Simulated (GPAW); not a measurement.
# Calculated records

### NaHF2 (R-3m): G0W0 with GPAW, start to end

The structure is trigonal, space group R-3m (No. 166). The conventional cell has a = 3.474 Å, b = 3.474 Å, c = 13.750 Å, α = 90.00°, β = 90.00°, γ = 120.00°. Nearest to Na lie 6 F at 2.32 Å. Nearest to H lie 2 F at 1.13 Å. F has 1 H at 1.13 Å and 3 Na at 2.32 Å nearest. Farther neighbours and most contacts between anions are not listed.

```yaml
method: DFT, LDA, plane waves, PAW (and 1 further level or step)
program: GPAW 26.7.0
settings_of_one_run: cutoff 600 eV, GPAW PAW setups 1.2.1 data release, 4×4×4 k-mesh, nbands 317
cost: 4 runs, 2.9 min in all on 4 MPI ranks of Arm Neoverse V1, shared host (the runs of this entry)
notes: The cell and positions come from the Crystallography Open Database and are kept as given unless a step says otherwise. Bands and cutoff are finite, so the gap is not at the basis limit. The miss can reach some tenths of an eV and take either sign; the mesh is an error of its own.
lda_gap: 6.60 eV, indirect
g0w0_gap_on_the_mesh: 11.19 eV
gw_settings: 4×4×4 mesh, 142 bands, screening to 120 eV, Godby-Needs plasmon pole
known_limits: not at the basis limit
```

G0W0 moves the gap on the mesh from 6.60 eV to 11.19 eV (+4.60 eV), with Z of 0.83 and 0.91 at the edges. Only 2 of the mesh's irreducible points were corrected, so a valley elsewhere could overtake.

[Paths, hosts, dates, memory and timing lines, banners, echoed tables and standing remarks are left out of the program output.]

[Logs are printed without paths, hosts, clocks, repeated set-up lines and the standing remarks that a program may print on its own settings, such as how far it seeks lower states.]

[Runs of the session that timed out or met a known fault of the program may be left out.]

[Hosts, paths, dates, database ids (printed as entryN), source tags and the programs' standing remarks are cut or masked in the printed files.]
